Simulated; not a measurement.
# MgF2 (P4_2/mnm): Hf_Mg, q = −1, part 2 of 2

How does the lattice of MgF2 (P4_2/mnm) respond to Hf_Mg at charge −1, and which states lie at the filling edge? The model is a cell of 72 host atoms with 1 Mg taken out and 1 Hf put in.

Plane-wave PAW DFT, PBEsol; relaxation and single points of a defect supercell at fixed charge in a uniform background.

So far: Starting point; Relaxing the atoms, PBEsol.

## 3. Single point

Level of this step: plane-wave PAW DFT, PBEsol; single point of a charged defect supercell on the structure relaxed with PBEsol; PAW set soft_1.

Defect states can disperse in a cell of this size, so the energy is taken again at a 2×2×2 shifted mesh, on the relaxed structure. This run also reports how far each state near the gap is spread, and the spin density at the nuclei.

The sampling is now a 2×2×2 shifted mesh.

File qm1_M1.point/input.yaml:

```yaml
crystal:
  checkpoint: "../qm1_M1.relax.run"
  host: checkpoint
total_charge: -1
basis:
  ecutwfc: 420
  xc_grid: 2
hamiltonian:
  xc: pbesol
  pseudopotentials: { kind: paw, paw: { folder: soft_1 }, xc_functional: pbe }
kpoints:
  mp_grid: { grid: [2, 2, 2], shift: [0.5, 0.5, 0.5] }
magnetization:
  spin_polarized: true
  initial_magnetization: 1
  spin_locking: { lock_magnetization: hard }
scf:
  occupations: { method: fermi_dirac, width: 0.01 }
  max_iter: 80
output:
  forces: true
  eigenvalues: true
  charged_corrections:
    epsilon: [2.03, 2.03, 2.06]
    static_epsilon: [5.73, 5.73, 4.84]
    defect_position: [0.5, 0.5, 0.666667]
  eigenstates: { localisation: true }
  populations: true
  efg: {}
checkpoint:
  read: "../qm1_M1.relax.run"
  write: "../qm1_M1.point.run"
  compress: false
  write_wavefunctions: false
  write_every: 100000
```

On the command line:

```
$ dft run input.yaml --threads 4 --pin off --max-ram 15073MiB --backend cpu --events-out ev --progress --plain --runs-dir out
```

Numbers of over 12 decimals in the logs are rounded to 6 here.

Output:

```text
[...]
crystal.checkpoint: the structure is that of <dir>, a `relax` run, at its step 14: its result, under pbesol at a charge of -1 e; 72 atoms read, 0 with a starting moment; crystal.structure_sha256 for this input is
Hf: output.efg is read without spin–orbit coupling, which moves field gradients at and beside such atoms by some per cent and up to a factor of two; PAW files take it under magnetization.noncollinear and magnetization.spin_orbit
[...]
Crystal: 72 atoms, lattice volume = 791.292 Å³
Basis set: ecut = 420 eV, 15483 PW (Γ), exchange–correlation on 128×128×128 points (8 copies of the dense FFT grid, shifted against one another)
Bands: 369, of which v1, the nominal top of the filled ones, is band 297 counted from 1 (296 counted from 0)
Symmetry: 1 space group operations
[...]
k-points: 4 of 8 (time reversal used)
[...]
Stability of the state it starts from, as read at its close in the collinear treatment: not read negative (Ritz values of 1 − χ₀K, real part plus size of imaginary part, from 1.0 to 1.2, by its mixing steps under no symmetry); [...]
Starting moments: Σ|m| = 1 μB on 72 of 72 sites; this step starts from the density that it was given
[...]
iter 1 solved again at ethr=3.18e-8 eV; its pass at ethr=3.10e-3 eV (dr2=1.88e-4 eV) is discarded
[...]
SCF iter   6: F=-98102.925388 eV  HF=-98102.925388 eV  |F-HF|=4.57e-9  |Δ(HF+E_count)|=   6.05e-9  Δρ=6.44e-7 (↑6.44e-7 ↓6.25e-7)  dr2=9.24e-9  dr2_m=5.01e-10  M=1.000 μB ∫|m|=1.163 μB  ethr=1.20e-11  ⟨swp⟩=4.2  Hψ=8888  notcnv=0
SCF 1 converged in 6 iterations: F = -98102.925388 eV  dr2 = 9.24e-9
[...]
SCF converged after 6 iterations
[...]
Magnetization: 1.0000 μB (297.0000 up, 296.0000 down)
Absolute magnetization: 1.1729 μB (∫|ρ↑−ρ↓|, with the PAW one-centre terms)
[...]
Per-site moments (μB) at R_I (Å): [(0.000292022, 0.790016), (-7.893998124371963e-5, 0.814374), (0.00936161, 0.790016), [... 69 left out ...]
Free energy (F): -98102.925388 eV
[...]
Internal energy: -98102.925388 eV  (E = F + TS)
E sigma→0 (E₀):  -98102.925388 eV
Fermi energy:    9.713713 (↑ 9.713713, ↓ 9.574299) eV
[...]
--- Forces (eV/Å), atoms counted from 1 ---
  atom   1  Mg    -0.00099510    -0.00334864    -0.00411298
  atom   2  Mg     0.00075998     0.00245582     0.00221121
  [... 10 atoms left out ...]
  atom  13  Mg     0.01170530     0.00053364    -0.00087929
  [... 1 atom left out ...]
  atom  15  F     -0.00108952     0.01490236    -0.01269070
  [... 12 atoms left out ...]
  atom  28  F      0.00382000    -0.00507114    -0.00272442
  [... 5 atoms left out ...]
  atom  34  F      0.00481406     0.00739955    -0.00620496
  [... 13 atoms left out ...]
  atom  48  F     -0.01265033     0.00680968    -0.00082098
  [... 5 atoms left out ...]
  atom  54  F      0.00218746    -0.00759136    -0.00474675
  [... 1 atom left out ...]
  atom  56  Mg    -0.00075365    -0.02078757    -0.01111793
  [... 5 atoms left out ...]
  atom  62  Mg     0.00102073    -0.00896667    -0.00764332
  [... 5 atoms left out ...]
  atom  68  Hf     0.00107301     0.00272804     0.01513020
  [... 2 atoms left out ...]
  atom  71  F     -0.00867490     0.00134384    -0.00478000
  [... 1 atom left out ...]
  max |Σ_I F_I| component: 9.20e-6 eV/Å
--- PAW observables at the nuclei: V_zz in 10²¹ V/m², potentials from the cell's mean, atoms counted from 1 ---
  [... 24 lines on atoms farther from the defect left out ...]
  atom  13  Mg V_zz =    +0.676700   η = 0.7647   by run symmetry: allowed
            electrostatic potential = -1100.510011 V   contact ρ = 7791.272732 e/Å³   contact ρ_s (e/Å³): all electrons +0.183998, valence +0.183521
  [... 2 lines on atoms farther from the defect left out ...]
  atom  15  F  V_zz =    +4.366868   η = 0.7859   by run symmetry: allowed
[...]
atom  28  F  V_zz =    -5.610325   η = 0.5016   by run symmetry: allowed
[...]
atom  34  F  V_zz =    +4.996323   η = 0.9935   by run symmetry: allowed
[...]
atom  48  F  V_zz =    -4.135276   η = 0.2655   by run symmetry: allowed
[...]
atom  54  F  V_zz =    -3.481345   η = 0.6737   by run symmetry: allowed
[...]
atom  56  Mg V_zz =    +0.699462   η = 0.7794   by run symmetry: allowed
[...]
atom  62  Mg V_zz =    -0.586962   η = 0.7031   by run symmetry: allowed
[...]
atom  68  Hf V_zz =   -11.126216   η = 0.9964   by run symmetry: allowed
[...]
atom  71  F  V_zz =    -5.000323   η = 0.6611   by run symmetry: allowed
[...]
F Makov-Payne    = n/a  (the rows are of the electrons' constant alone; dft place-levels tells what screens the charge)
[...]
--- Band table (eV; the first three rows and the last of 8) ---
[...]
[... further k-points left out ...]
--- Löwdin populations: 72 sites ---
  site symbol       q [e]    m [muB]
     0     Mg      8.3530     0.0001
     1     Mg      8.3477    -0.0005
  [... 10 atoms left out ...]
    12     Mg      8.4936     0.0077
  [... 1 atom left out ...]
    14      F      7.5742     0.0022
  [... 12 atoms left out ...]
    27      F      7.6958     0.0040
  [... 5 atoms left out ...]
    33      F      7.6388     0.0166
  [... 13 atoms left out ...]
    47      F      7.6238     0.0151
  [... 5 atoms left out ...]
    53      F      7.6003     0.0134
  [... 1 atom left out ...]
    55     Mg      8.4146     0.0083
  [... 5 atoms left out ...]
    61     Mg      8.3547     0.0033
  [... 5 atoms left out ...]
    67     Hf     25.3295     0.8964
  [... 2 atoms left out ...]
    70      F      7.6469     0.0009
  [... 1 atom left out ...]
  spilling = 0.004532 (of n_electrons = 593.000000)
```

It took 3.3 min on 4 threads of Arm Neoverse V1, shared host; peak memory 5.5 GiB.

The column dr2 measures how far the density is from self-consistency, as an energy; F and HF (Harris–Foulkes) agree once it is small.

Under PBEsol at a 2×2×2 shifted mesh the largest force component on this structure is 0.02 eV/Å.

From eigenstates.tsv, first k-point; energies on the run's zero. The participation number counts the atoms that a state is spread over, of 72; bands count from 0.

| spin | band | energy (eV) | occupation | participation | largest share on | share |
| --- | --- | --- | --- | --- | --- | --- |
| down | 290 | 2.302 | 1.00 | 20.6 | F53 | 0.15 |
| down | 291 | 2.341 | 1.00 | 16.2 | F5 | 0.15 |
| down | 292 | 2.396 | 1.00 | 15.3 | F39 | 0.20 |
| down | 293 | 2.459 | 1.00 | 6.2 | F59 | 0.34 |
| down | 294 | 2.535 | 1.00 | 13.8 | F52 | 0.19 |
| down | 295 | 8.903 | 1.00 | 9.7 | Hf68 | 0.26 |
| down | 296 | 10.330 | 0.00 | 17.1 | Hf68 | 0.22 |
| down | 297 | 10.361 | 0.00 | 6.3 | Hf68 | 0.38 |
| down | 298 | 10.541 | 0.00 | 2.8 | Hf68 | 0.58 |
| down | 299 | 11.237 | 0.00 | 47.9 | Hf68 | 0.08 |
| down | 300 | 11.381 | 0.00 | 49.6 | Hf68 | 0.07 |
| up | 291 | 2.340 | 1.00 | 16.4 | F5 | 0.15 |
| up | 292 | 2.393 | 1.00 | 15.6 | F39 | 0.19 |
| up | 293 | 2.452 | 1.00 | 6.3 | F59 | 0.34 |
| up | 294 | 2.533 | 1.00 | 13.6 | F52 | 0.19 |
| up | 295 | 8.552 | 1.00 | 8.0 | Hf68 | 0.30 |
| up | 296 | 9.293 | 1.00 | 2.9 | Hf68 | 0.57 |
| up | 297 | 10.137 | 0.00 | 2.8 | Hf68 | 0.58 |
| up | 298 | 10.325 | 0.00 | 42.5 | Hf68 | 0.11 |
| up | 299 | 11.185 | 0.00 | 41.6 | Hf68 | 0.10 |
| up | 300 | 11.303 | 0.00 | 53.9 | Hf68 | 0.05 |
| up | 301 | 11.485 | 0.00 | 28.6 | Hf68 | 0.14 |

Under PBEsol at the first k-point of a 2×2×2 shifted mesh, the highest filled state is spin up, spread over 3 of 72 atoms, and the lowest empty one, 0.84 eV above it, is spin up, spread over 3 of 72 atoms.

Valence electrons by atom (Löwdin), nearest atoms first, with the excess over far atoms of the same element, which can also hold differences between inequivalent host sites (the log counts sites from 0):

| atom | distance from the centre (Å) | electrons | excess |
| --- | --- | --- | --- |
| Hf68 | 0.31 | 25.329 | - |
| F71 | 2.02 | 7.647 | -0.132 |
| F28 | 2.07 | 7.696 | -0.083 |
| F15 | 2.08 | 7.574 | -0.205 |
| F34 | 2.10 | 7.639 | -0.140 |
| F48 | 2.17 | 7.624 | -0.155 |
| F54 | 2.30 | 7.600 | -0.178 |
| Mg56 | 3.11 | 8.415 | 0.061 |

The largest moments in the atoms' spheres: Hf68 0.27, F34 0.02, F54 0.02, F48 0.02, F3 0.01, F51 0.01 μB.

Isotropic hyperfine couplings from the contact spin densities (Fermi contact term with core polarisation, no dipolar part), the largest:

| atom | isotope | distance from the centre (Å) | contact spin density (e/Å³) | A (MHz) |
| --- | --- | --- | --- | --- |
| F3 | 19F | 3.79 | 0.323 | 201.3 |
| F16 | 19F | 4.32 | -0.178 | -111.1 |
| F51 | 19F | 3.56 | 0.176 | 109.5 |
| F41 | 19F | 4.69 | -0.124 | -77.1 |
| Hf68 | 177Hf | 0.31 | 2.47 | 66.4 |
| F34 | 19F | 2.10 | 0.0651 | 40.6 |
| F10 | 19F | 4.13 | -0.0643 | -40.1 |
| F53 | 19F | 3.92 | 0.0441 | 27.5 |
| F15 | 19F | 2.08 | -0.0432 | -26.9 |
| F72 | 19F | 4.10 | -0.0369 | -23.0 |

From the caveats of place-levels on the PBEsol run of this state at a 2×2×2 shifted mesh, each cut to its opening words:

- charge −1 (1 μB): the far atoms show a dipole or second moment of the defect's charge, for which the correction takes or leaves out 0.05 eV: further moments aren't read, and the [...]
- charge −1 (1 μB): its displacements don't fall off away from the defect: farther atoms stand 0.049 Å off the host's places

## 4. Outcome

* charge: −1
* total moment: 1.00 μB, locked in the input
* energy gained in the first finished relaxation of this state as set up: 2.67 eV, from the randomly displaced start
* largest displacement from the ideal sites: 0.86 Å
* neighbours of Hf68: F 2.04, F 2.13, F 2.14, F 2.17, F 2.18, F 2.33 Å
* move of Hf68 off its site: 0.31 Å
* highest filled state at the first k-point: spin up, spread over 3 of 72 atoms
* lowest empty state at the first k-point: 0.84 eV above it, spin up, spread over 3 of 72 atoms
* largest contact hyperfine coupling: 201 MHz (19F, F3)

**Reading.** At charge −1 the cell relaxes by 2.67 eV from its start (a figure that depends in part on that start) in its first finished relaxation; after the last one (PBEsol) atoms stand up to 0.86 Å from the ideal sites; at the first k-point the highest filled state is spread over 3 of 72 atoms and the lowest empty one lies 0.84 eV above it. place-levels (PBEsol) holds charge −1 at 1 μB, and puts (0/−1) at 7.21 eV above the valence top, with a gap of 6.89 eV. The energy fell by 2.671 eV from the randomly displaced start; against the sites as typed, F54 ends farthest off, by 0.86 Å, once the mean shift is taken out. Against a neutral run at the same places, place-levels reads the difference in charge as narrow (1.40 Å where it is widest against the cell, wide from 1.59 Å); the carrier so read can be that of either run. Keep in mind: PBEsol makes the gap too small and tends to spread out bound carriers; spin–orbit coupling, which can matter with heavy atoms, is left out.

[Logs are printed without paths, hosts, clocks, repeated set-up lines and the standing remarks that a program may print on its own settings, such as how far it seeks lower states.]

[Hosts, paths, dates, database ids (printed as entryN), source tags and the programs' standing remarks are cut or masked in the printed files.]

[A defect's name tells the site on which it was built; relaxed atoms can leave that site.]

[For some hosts the program warned that the k-mesh of the response run may be too coarse for force constants and the static dielectric constant; such warnings are not shown here.]
